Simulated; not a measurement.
The crystal is GaAs (F-43m).

Symmetry: F-43m, No. 216, cubic system. Conventional cell: a = 5.654 Å, b = 5.654 Å, c = 5.654 Å, α = 90.00°, β = 90.00°, γ = 90.00°. Nearest to Ga lie 4 As at 2.45 Å. Nearest to As lie 4 Ga at 2.45 Å. Farther neighbours are not listed.

```
Ga As
1.0
     0.00000    2.82685    2.82685
     2.82685    0.00000    2.82685
     2.82685    2.82685    0.00000
Ga As
1 1
Direct
  0.00000 0.00000 0.00000
  0.25000 0.25000 0.25000
```

The cell and positions come from the Crystallography Open Database and are kept as given unless a step says otherwise.

Gaps computed with an electronic-structure code without a self-energy: PBE 0.52 eV.

Q: Estimate the G0W0@PBE gap with 8×8×8 mesh, 759 empty bands, screening to 380 eV, hard PAW files.

About 1.22 eV: on its mesh the run moves the gap from 0.52 eV by +0.70 eV. Bands and cutoff are finite, so the gap is not at the basis limit. The miss can reach some tenths of an eV and take either sign; the mesh is an error of its own. The 8×8×8 mesh is coarse for this cell (its supercell is 32 Å along the shortest edge). The RPA ε∞ on it, from the PBE start, is 27.90; such meshes misread the long-range screening, most where the gap is narrow. The RPA ε∞ on this mesh reaches over 25; with a narrow direct gap a coarse mesh can overstate it, and the correction is then too small. The many-body steps are scalar-relativistic: spin-orbit coupling is not in them.

Wall times of the underlying runs (PBE, GaAs, 2 atoms, k-mesh 8×8×8), all on 1 × NVIDIA H100 80GB HBM3 (shared by up to 6 runs) with 3 threads of AMD EPYC 7R13 (Zen 3), shared host:

| run | cutoff | empty bands | screening cutoff | frequencies | wall time |
| --- | --- | --- | --- | --- | --- |
| SCF and bands | 420 eV | – | – | – | 11 s |
| G0W0 | 1020 eV | 759 | 380 eV | contour deformation | 8.8 min |

[Paths, hosts, dates, memory and timing lines, banners, echoed tables and standing remarks are left out of the program output.]

[Logs are printed without paths, hosts, clocks, repeated set-up lines and the standing remarks that a program may print on its own settings, such as how far it seeks lower states.]

[Runs of the session that timed out or met a known fault of the program may be left out.]

[Cells called generated may have been cut or substituted from an entry of the Crystallography Open Database or the Materials Project.]

[Hosts, paths, dates, database ids (printed as entryN), source tags and the programs' standing remarks are cut or masked in the printed files.]
